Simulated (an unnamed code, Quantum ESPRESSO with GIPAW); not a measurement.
# GIPAW on a substituted cell, ZnHLi13O8

Aim: build a small model, relax it by DFT, and compute the NMR parameters of every atom, sorted by its surroundings. The system is ZnHLi13O8, made from Li6ZnO4: one Zn replaced by Li, one H put on a neighbouring O.

### Step 1. Relaxation by DFT

Shieldings move by ppm for hundredths of an ångström, so the atoms must first be relaxed by DFT. Cell and atoms are free. D3 dispersion is added for the weak contacts.

This step: DFT, PBE-D3(BJ), plane-wave PAW, default files, scalar-relativistic, relaxation (unnamed code).

Contents of input.yaml:

```yaml
crystal:
  lattice:
    - [6.47904, 0.0, 0.0]
    - [0.0, 6.47904, 0.0]
    - [0.0, 0.0, 4.606908]
  atoms:
    - { symbol: Zn, position: [0.995986, 0.006202, 0.499537] }
    - { symbol: H, position: [0.628432, 0.480092, 0.307786] }
    - { symbol: Li, position: [0.503176, 0.501435, 0.005329] }
    - { symbol: Li, position: [0.782404, 0.215665, 0.998231] }
    - { symbol: Li, position: [0.996686, 0.499202, 0.955944] }
    - { symbol: Li, position: [0.511759, 0.996444, 0.548835] }
    - { symbol: Li, position: [0.725502, 0.714518, 0.502988] }
    - { symbol: Li, position: [0.276924, 0.285567, 0.496294] }
    - { symbol: Li, position: [0.207146, 0.771212, 0.996833] }
    - { symbol: Li, position: [0.71879, 0.284186, 0.4994] }
    - { symbol: Li, position: [0.786986, 0.784468, 0.996106] }
    - { symbol: Li, position: [0.223392, 0.226211, 0.996663] }
    - { symbol: Li, position: [0.285942, 0.717326, 0.498233] }
    - { symbol: Li, position: [0.506105, 0.999082, 0.045937] }
    - { symbol: Li, position: [0.00307, 0.502559, 0.454731] }
    - { symbol: O, position: [0.766352, 0.49831, 0.206916] }
    - { symbol: O, position: [0.266363, 0.998662, 0.273499] }
    - { symbol: O, position: [0.499949, 0.765847, 0.791987] }
    - { symbol: O, position: [0.997603, 0.743303, 0.725216] }
    - { symbol: O, position: [0.988455, 0.262387, 0.712242] }
    - { symbol: O, position: [0.230365, 0.493465, 0.2153] }
    - { symbol: O, position: [0.501691, 0.231739, 0.776715] }
    - { symbol: O, position: [0.738821, 0.002191, 0.290044] }
  symmetry: { detect: false }
kpoints:
  mp_grid: { grid: [2, 2, 2] }
scf:
  occupations: { method: fermi_dirac, width: 0.05 }
hamiltonian:
  xc: pbe
  dispersion: d3bj
output:
  forces: true
  stress: true
relax:
  f_tol: 0.03
  max_steps: 100
  escape_saddle: false
  cell: { stress_tol: 0.3, fix: [] }
```

The run is started by

```
dft run input.yaml --threads 4 --pin off --max-ram 14336MiB --backend cpu --events-out ev --progress --plain --runs-dir out
```

Numbers of over 12 decimals in the logs are rounded to 6 here.

Log:

```text
Engine: dft, aarch64-unknown-linux-gnu
Pseudopotentials: kind: paw
Pseudopotential: Zn, paw, valence charge 12, recommended cutoff 420 eV (normal), Zn.paw
Pseudopotential: H, paw, valence charge 1, recommended cutoff 420 eV (normal), H.paw
Pseudopotential: Li, paw, valence charge 3, recommended cutoff 420 eV (normal), Li.paw
Pseudopotential: O, paw, valence charge 6, recommended cutoff 420 eV (normal), O.paw
Functional definition: PBE
  parameter kappa = 0.804
  parameter beta = 0.066725
  exchange = pbe_x(kappa = kappa, mu = beta*pi^2/3)
  correlation = pbe_c(beta = beta)
Crystal: 23 atoms, lattice volume = 193.389 Å³
Basis set: ecut = 420 eV, 3803 PW (Γ), exchange–correlation on 90×90×64 points (8 copies of the dense FFT grid, shifted against one another)
Bands: 73, of which v1, the nominal top of the filled ones, is band 50 counted from 1 (49 counted from 0)
Symmetry: 1 space group operations
k-points: 8
Non-local potential: Zn, projectors of the file, l = 0: 2, l = 1: 2, l = 2: 3, l = 3: 1
Non-local potential: H, projectors of the file, l = 0: 2, l = 1: 1
Non-local potential: Li, projectors of the file, l = 0: 3, l = 1: 2, l = 2: 1
Non-local potential: O, projectors of the file, l = 0: 2, l = 1: 2, l = 2: 1
PAW form: soft (Blöchl's): semilocal exchange-correlation on the pseudo side does not see the compensation charge
PAW one-centre angular grid: Zn, 590 points (default); XC on 64 Gauss nodes
PAW one-centre angular grid: H, 110 points (default); XC on 64 Gauss nodes
PAW one-centre angular grid: Li, 110 points (default); XC on 64 Gauss nodes
PAW one-centre angular grid: O, 110 points (default); XC on 64 Gauss nodes
Initial density: superposition of atomic densities (neutral atoms: chi_scale 0, normalization atom), corrected by the library's trained network
Initial wavefunctions: pseudopotential atomic-orbital guess
Functional: x = pbe(κ = 0.804, μ = 0.219515), c = pbe(β = 0.066725)
SCF iter   1: F=—  HF=-10560.101608 eV  |F-HF|=—  |Δ(HF+E_count)|=         —  Δρ=3.84e-3  dr2=3.74e-2  ethr=1.77e-3  ⟨swp⟩=6.1  Hψ=2532  notcnv=0  defer=86
preconditioner: auto → Resta (q_TF=auto, 2.444 Å⁻¹)  ε∞=3.3  [insulator: Δε(μ)=3.264 eV  Ē_g=15.003 eV  σ=0.050 eV  W_gap=1.00  n_scr=46 (ndim 8)  ℏωp=23.0 eV  f_vac=0.001  D(μ)=0.00/eV (n_scr^D=0)  ε∞_Penn≈3.3]
SCF iter   2: F=—  HF=-10560.092530 eV  |F-HF|=—  |Δ(HF+E_count)|=   9.08e-3  Δρ=2.08e-3  dr2=1.49e-2  ethr=3.74e-5  ⟨swp⟩=1.5  Hψ=676  notcnv=0  defer=116
SCF iter   3: F=—  HF=-10560.087770 eV  |F-HF|=—  |Δ(HF+E_count)|=   4.76e-3  Δρ=4.14e-4  dr2=6.24e-4  ethr=1.49e-5  ⟨swp⟩=2.0  Hψ=799  notcnv=0  defer=116
SCF iter   4: F=—  HF=-10560.087626 eV  |F-HF|=—  |Δ(HF+E_count)|=   1.44e-4  Δρ=2.60e-4  dr2=9.73e-5  ethr=6.24e-7  ⟨swp⟩=2.1  Hψ=908  notcnv=0  defer=127
SCF iter   5: F=—  HF=-10560.087655 eV  |F-HF|=—  |Δ(HF+E_count)|=   2.89e-5  Δρ=1.19e-4  dr2=1.98e-5  ethr=9.73e-8  ⟨swp⟩=2.0  Hψ=679  notcnv=0  defer=127
SCF iter   6: F=—  HF=-10560.087648 eV  |F-HF|=—  |Δ(HF+E_count)|=   7.12e-6  Δρ=3.02e-5  dr2=1.76e-6  ethr=1.98e-8  ⟨swp⟩=2.0  Hψ=680  notcnv=0  defer=127
SCF iter   7: F=—  HF=-10560.087648 eV  |F-HF|=—  |Δ(HF+E_count)|=   3.49e-7  Δρ=7.38e-6  dr2=1.21e-7  ethr=1.76e-9  ⟨swp⟩=2.1  Hψ=698  notcnv=0  defer=127
SCF iter   8: F=-10560.087648 eV  HF=-10560.087648 eV  |F-HF|=2.80e-9  |Δ(HF+E_count)|=   8.27e-8  Δρ=1.36e-6  dr2=4.74e-9  ethr=1.00e-10  ⟨swp⟩=4.0  Hψ=1592  notcnv=0
SCF 1 converged in 8 iterations: F = -10560.087648 eV  dr2 = 4.74e-9
[...]
relax step   1: F+E_penalty+E_count = -10560.08764830 eV  Δ(F+E_penalty+E_count) = +0.000e0 eV  max|allowed force component| = 1.882e0 eV/Å  Δτ_max = 0.0000 Å  P = -0.752 GPa  Ω = 193.389 Å³  (8 SCF iters, dr2 threshold 1.00e-7 eV, accepted)
[...]
basis re-selected at this cell: Δ(F+E_penalty+E_count) = +7.909e-3 eV, ΔP = -0.065 GPa vs the last step (what re-selecting the basis moved, of the pressure what is left beyond the Pulay correction that the steps carried, after the strain that the cell walked since its last selection, with what the two solves' SCF thresholds leave and, on support functions, any second-order correction that the steps lacked; it is no m [...]
SCF converged after 6 iterations
Free energy (F): -10561.370226 eV
Harris-Foulkes:  -10561.370226 eV  (|F-HF|=1.09e-11)
Internal energy: -10561.370226 eV  (E = F + TS)
E sigma→0 (E₀):  -10561.370226 eV
Fermi energy:    5.669306 eV
--- Per-component energies (eV) ---
  E_band       = -1136.737923
  E_kinetic    = 1862.898879
  E_local      = -6342.522233  (includes V_loc(G=0)·N_el)
  E_nonlocal   = 575.743885
  E_hartree    = 2319.704594
  E_xc         = -892.158085
  E_vxc        = -1018.031714  (∫ρ·V_xc dr)
  E_paw        = -3371.197123  (= ΣΔE_a)
  E_vpaw       = -854.254048  (= ΣTr[D̂ρ^β])
  E_aug_tail   = 0.018269  (compensation charges beyond the density's cutoff)
  E_ewald      = -4708.249299
  E_disp       = -5.609114  (pairwise vdW)
  E_smearing   = -0.000000  (= −TS)
  E_closure    = -0.000000  (closes the sum)
  Σ components = -10561.370226   (vs F -10561.370226, Δ=0.00e0)
--- Forces (eV/Å), atoms counted from 1 ---
  atom   1  Zn     0.00606059     0.00127350    -0.00678331
  atom   2  H      0.01139718     0.00215759     0.00341961
  atom   3  Li    -0.00763259    -0.00070799    -0.00647953
  atom   4  Li     0.00162538    -0.00175582     0.00353827
  atom   5  Li    -0.00006004     0.00009318    -0.00425523
  atom   6  Li     0.00043580     0.00064360     0.00242294
  atom   7  Li     0.00209244    -0.01028935    -0.00492506
  atom   8  Li    -0.00008736     0.00435301     0.00235745
  atom   9  Li    -0.00166250    -0.00137281     0.00510347
  atom  10  Li     0.00151360     0.00741164    -0.00254045
  atom  11  Li     0.00253969     0.00274883     0.00277307
  atom  12  Li    -0.00116979     0.00081861     0.00527960
  atom  13  Li    -0.00032345    -0.00262640     0.00292591
  atom  14  Li     0.00145880    -0.00051468    -0.00004388
[...]
atom  19  O      0.00242509    -0.00695347    -0.00394055
  atom  20  O      0.00257149     0.00583304    -0.00614873
  atom  21  O      0.00264822     0.00133615    -0.00400062
  atom  22  O     -0.01022358     0.00112121     0.00374705
  atom  23  O     -0.00016865    -0.00088567     0.00970277
  max |Σ_I F_I| component: 2.92e-6 eV/Å
--- Stress (GPa, compression-positive) ---
       -0.195627       0.007312       0.044158
        0.007312       0.051166      -0.002538
        0.044159      -0.002538       0.071537
  P = ⅓ Tr σ = -0.0243 GPa (-0.243 kbar)
--- Relaxed structure (6 steps of the walk, 6 accepted, 1 SCFs on fresh bases) ---
  F+E_penalty+E_count = -10561.37022579 eV   max|allowed force component| = 1.140e-2 eV/Å   (the final SCF, on the basis selected at the relaxed cell)
  cell:  # Å, volume = 190.4774 Å³
    - [6.332382, -0.00043296, 0.040192]
    - [-0.00043296, 6.517349, 2.5644515011136158e-5]
    - [0.028578, 1.8234479392151188e-5, 4.615540]
  atoms:
    - { symbol: Zn, position: [1.009921, -0.000898212, 0.509911] }
    - { symbol: H, position: [0.594867, 0.498906, 0.293464] }
    - { symbol: Li, position: [0.472165, 0.499181, -0.076626] }
    - { symbol: Li, position: [0.770956, 0.217685, 1.000749] }
    - { symbol: Li, position: [1.009057, 0.499134, 0.963786] }
    - { symbol: Li, position: [0.497175, 0.999157, 0.541743] }
    - { symbol: Li, position: [0.729409, 0.738340, 0.519318] }
    - { symbol: Li, position: [0.290630, 0.280955, 0.492404] }
    - { symbol: Li, position: [0.230442, 0.777288, 0.999203] }
    - { symbol: Li, position: [0.729517, 0.259972, 0.519204] }
    - { symbol: Li, position: [0.770837, 0.780507, 1.000894] }
    - { symbol: Li, position: [0.230459, 0.221076, 0.999253] }
    - { symbol: Li, position: [0.290683, 0.717239, 0.492324] }
    - { symbol: Li, position: [0.501976, 0.999200, 0.033949] }
    - { symbol: Li, position: [0.0061927, 0.499128, 0.473108] }
    - { symbol: O, position: [0.746734, 0.499149, 0.243874] }
    - { symbol: O, position: [0.267780, 0.999170, 0.277654] }
    - { symbol: O, position: [0.503419, 0.763856, 0.777571] }
    - { symbol: O, position: [0.999717, 0.733067, 0.726992] }
    - { symbol: O, position: [0.999786, 0.265195, 0.727004] }
    - { symbol: O, position: [0.243904, 0.499096, 0.219356] }
    - { symbol: O, position: [0.503512, 0.234509, 0.777508] }
    - { symbol: O, position: [0.742761, -0.000838084, 0.282121] }
```

It took 12 s on 4 threads of Arm Neoverse V2, shared host; peak memory 0.68 GiB.

Relaxation path:

| step | energy less that of the first step (eV) | largest force component (eV/Å) | pressure (GPa) | volume (Å³) |
| --- | --- | --- | --- | --- |
| 1 | 0.0000 | 1.8822 | -0.75 | 193.39 |
| 2 | -0.8365 | 1.0559 | -0.47 | 191.87 |
| 3 | -1.2483 | 0.6827 | -0.43 | 190.79 |
| 4 | -1.2853 | 0.1959 | 0.11 | 190.02 |
| 5 | -1.2890 | 0.0374 | 0.04 | 190.36 |
| 6 | -1.2905 | 0.0121 | 0.04 | 190.48 |
| 7* | -1.2826 | 0.0114 | -0.02 | 190.48 |

Relaxation steps marked * repeat the geometry before them on a plane-wave basis chosen anew for their cell, so energy and pressure can jump there.

| cell as run | before | after | change |
| --- | --- | --- | --- |
| a (Å) | 6.479 | 6.333 | -2.3 % |
| b (Å) | 6.479 | 6.517 | +0.6 % |
| c (Å) | 4.607 | 4.616 | +0.2 % |
| β (°) | 90.00 | 89.28 | -0.8 % |
| volume (Å³/atom) | 8.41 | 8.28 | -1.5 % |

The atoms that moved most (Å, as changes of fractional coordinates times the final cell):

| atom | dx | dy | dz | length |
| --- | --- | --- | --- | --- |
| Li3 | -0.199 | -0.015 | -0.380 | 0.429 |
| H2 | -0.213 | 0.123 | -0.067 | 0.255 |
| O16 | -0.123 | 0.005 | 0.170 | 0.210 |
| Li10 | 0.069 | -0.158 | 0.092 | 0.195 |
| Li7 | 0.025 | 0.155 | 0.076 | 0.174 |
| Li9 | 0.148 | 0.040 | 0.012 | 0.153 |
| Zn1 | 0.089 | -0.046 | 0.048 | 0.111 |
| Li11 | -0.102 | -0.026 | 0.021 | 0.107 |

Final coordinates:

```xyz
23
Lattice="6.3324 -0.0004 0.0402 -0.0004 6.5173 0.0000 0.0286 0.0000 4.6155" Properties=species:S:1:pos:R:3 pbc="T T T"
Zn    6.4098   -0.0063    2.3941
H     3.7751    3.2513    1.3784
Li    2.9875    3.2531   -0.3347
Li    4.9105    1.4184    4.6500
Li    6.4171    3.2526    4.4890
Li    3.1633    6.5117    2.5204
Li    4.6334    4.8117    2.4263
Li    1.8543    1.8310    2.2844
Li    1.4875    5.0658    4.6211
Li    4.6343    1.6940    2.4257
Li    4.9095    5.0865    4.6507
Li    1.4878    1.4407    4.6214
Li    1.8545    4.6744    2.2840
Li    3.1792    6.5119    0.1769
Li    0.0525    3.2530    2.1839
O     4.7354    3.2528    1.1556
O     1.7032    6.5118    1.2923
O     3.2097    4.9781    3.6092
O     6.3510    4.7772    3.3957
O     6.3517    1.7279    3.3957
O     1.5505    3.2527    1.0223
O     3.2106    1.5282    3.6089
O     4.7115   -0.0058    1.3320
```

### Step 2. Electric field gradients

Nuclei with spin above ½ feel the field gradient, which sets the width and offset of their lines. It is a ground-state property, so one SCF run gives it.

This step: DFT, PBE, plane-wave PAW, default files, scalar-relativistic, field gradients, on the relaxed atoms.

Contents of input.yaml:

```yaml
crystal:
  lattice:
    - [6.33238201, -0.00043296, 0.04019188]
    - [-0.00043296, 6.51734884, 2.564e-05]
    - [0.02857836, 1.823e-05, 4.61553991]
  atoms:
    - { symbol: Zn, position: [1.0099213, -0.00089821, 0.50991094] }
    - { symbol: H, position: [0.59486673, 0.49890631, 0.29346404] }
[... 15 atom lines left out ...]
    - { symbol: O, position: [0.50341921, 0.76385614, 0.77757075] }
    - { symbol: O, position: [0.99971703, 0.733067, 0.72699232] }
    - { symbol: O, position: [0.99978569, 0.26519475, 0.72700375] }
    - { symbol: O, position: [0.24390373, 0.49909592, 0.21935607] }
    - { symbol: O, position: [0.5035124, 0.23450879, 0.77750833] }
    - { symbol: O, position: [0.74276076, -0.00083808, 0.28212097] }
  symmetry: { detect: false }
kpoints:
  mp_grid: { grid: [3, 3, 3] }
scf:
  occupations: { method: fixed }
hamiltonian:
  xc: pbe
output:
  forces: true
  stress: true
  efg:
    quadrupole_moments_barn: { Zn: 0.122, H: 0.00285783, Li: -0.0401, O: -0.02558 }
  write_density: true
  write_potential: true
  elf: true
  volumetric_format: npy
```

Log:

```text
[... set-up, SCF cycles and energies left out ...]
--- PAW observables at the nuclei: V_zz in 10²¹ V/m², potentials from the cell's mean, atoms counted from 1 ---
  atom   1  Zn V_zz =    +2.791807   η = 0.7067   by run symmetry: not_imposed   C_q = +8.2357 MHz
            electrostatic potential = -3939.914330 V   contact ρ = none
  atom   2  H  V_zz =    +3.576689   η = 0.0263   by run symmetry: not_imposed   C_q = +0.2472 MHz
            electrostatic potential = -35.774352 V   contact ρ = none
  atom   3  Li V_zz =    +0.448045   η = 0.6686   by run symmetry: not_imposed   C_q = -0.4344 MHz
            electrostatic potential = -168.403897 V   contact ρ = none
  atom   4  Li V_zz =    +0.254536   η = 0.2452   by run symmetry: not_imposed   C_q = -0.2468 MHz
            electrostatic potential = -167.702475 V   contact ρ = none
  atom   5  Li V_zz =    +0.231679   η = 0.4626   by run symmetry: not_imposed   C_q = -0.2246 MHz
            electrostatic potential = -167.742741 V   contact ρ = none
  atom   6  Li V_zz =    +0.075420   η = 0.6538   by run symmetry: not_imposed   C_q = -0.0731 MHz
            electrostatic potential = -168.792379 V   contact ρ = none
  atom   7  Li V_zz =    -0.191142   η = 0.6964   by run symmetry: not_imposed   C_q = +0.1853 MHz
            electrostatic potential = -167.814550 V   contact ρ = none
  atom   8  Li V_zz =    -0.256656   η = 0.5340   by run symmetry: not_imposed   C_q = +0.2489 MHz
            electrostatic potential = -167.932428 V   contact ρ = none
  atom   9  Li V_zz =    +0.116581   η = 0.4934   by run symmetry: not_imposed   C_q = -0.1130 MHz
            electrostatic potential = -168.048107 V   contact ρ = none
  atom  10  Li V_zz =    -0.191010   η = 0.6987   by run symmetry: not_imposed   C_q = +0.1852 MHz
            electrostatic potential = -167.814712 V   contact ρ = none
  atom  11  Li V_zz =    +0.253586   η = 0.2463   by run symmetry: not_imposed   C_q = -0.2459 MHz
            electrostatic potential = -167.701602 V   contact ρ = none
  atom  12  Li V_zz =    +0.115840   η = 0.5021   by run symmetry: not_imposed   C_q = -0.1123 MHz
            electrostatic potential = -168.049129 V   contact ρ = none
  atom  13  Li V_zz =    -0.257322   η = 0.5339   by run symmetry: not_imposed   C_q = +0.2495 MHz
            electrostatic potential = -167.930525 V   contact ρ = none
  atom  14  Li V_zz =    +0.108336   η = 0.5610   by run symmetry: not_imposed   C_q = -0.1050 MHz
            electrostatic potential = -168.480385 V   contact ρ = none
  atom  15  Li V_zz =    +0.190735   η = 0.3443   by run symmetry: not_imposed   C_q = -0.1849 MHz
            electrostatic potential = -167.996874 V   contact ρ = none
  atom  16  O  V_zz =   +13.016416   η = 0.0762   by run symmetry: not_imposed   C_q = -8.0509 MHz
            electrostatic potential = -618.142216 V   contact ρ = none
  atom  17  O  V_zz =    +3.913546   η = 0.3139   by run symmetry: not_imposed   C_q = -2.4206 MHz
            electrostatic potential = -619.949086 V   contact ρ = none
  atom  18  O  V_zz =    -1.239098   η = 0.6893   by run symmetry: not_imposed   C_q = +0.7664 MHz
            electrostatic potential = -620.565226 V   contact ρ = none
  atom  19  O  V_zz =    +4.232233   η = 0.1227   by run symmetry: not_imposed   C_q = -2.6177 MHz
            electrostatic potential = -619.768230 V   contact ρ = none
  atom  20  O  V_zz =    +4.232219   η = 0.1213   by run symmetry: not_imposed   C_q = -2.6177 MHz
            electrostatic potential = -619.768976 V   contact ρ = none
  atom  21  O  V_zz =    +1.387659   η = 0.4245   by run symmetry: not_imposed   C_q = -0.8583 MHz
            electrostatic potential = -620.306294 V   contact ρ = none
  atom  22  O  V_zz =    -1.239440   η = 0.6881   by run symmetry: not_imposed   C_q = +0.7666 MHz
            electrostatic potential = -620.565371 V   contact ρ = none
  atom  23  O  V_zz =    +3.946469   η = 0.3599   by run symmetry: not_imposed   C_q = -2.4410 MHz
            electrostatic potential = -619.868782 V   contact ρ = none
--- Band table (eV; the first three rows and the last of 14) ---
[...]
```

The job ended after 7.8 s (4 threads; peak memory 0.67 GiB).

The largest coupling is 8.2 MHz, on Zn1 (Zn[4]).

[end of part 1 of 2]

[Banner, clock, file and message-heading lines were taken out of the pw.x and gipaw.x logs.]

[Logs are printed without paths, hosts, clocks, repeated set-up lines and the standing remarks that a program may print on its own settings, such as how far it seeks lower states.]

[Hosts, paths, dates, database ids (printed as entryN), source tags and the programs' standing remarks are cut or masked in the printed files.]

[Where a shifted k mesh is named, it is that of the shielding runs; field gradients and relaxations by the unnamed code can have run on the unshifted mesh.]

[This study's Quantum ESPRESSO runs used a patched development version (8.0dev).]
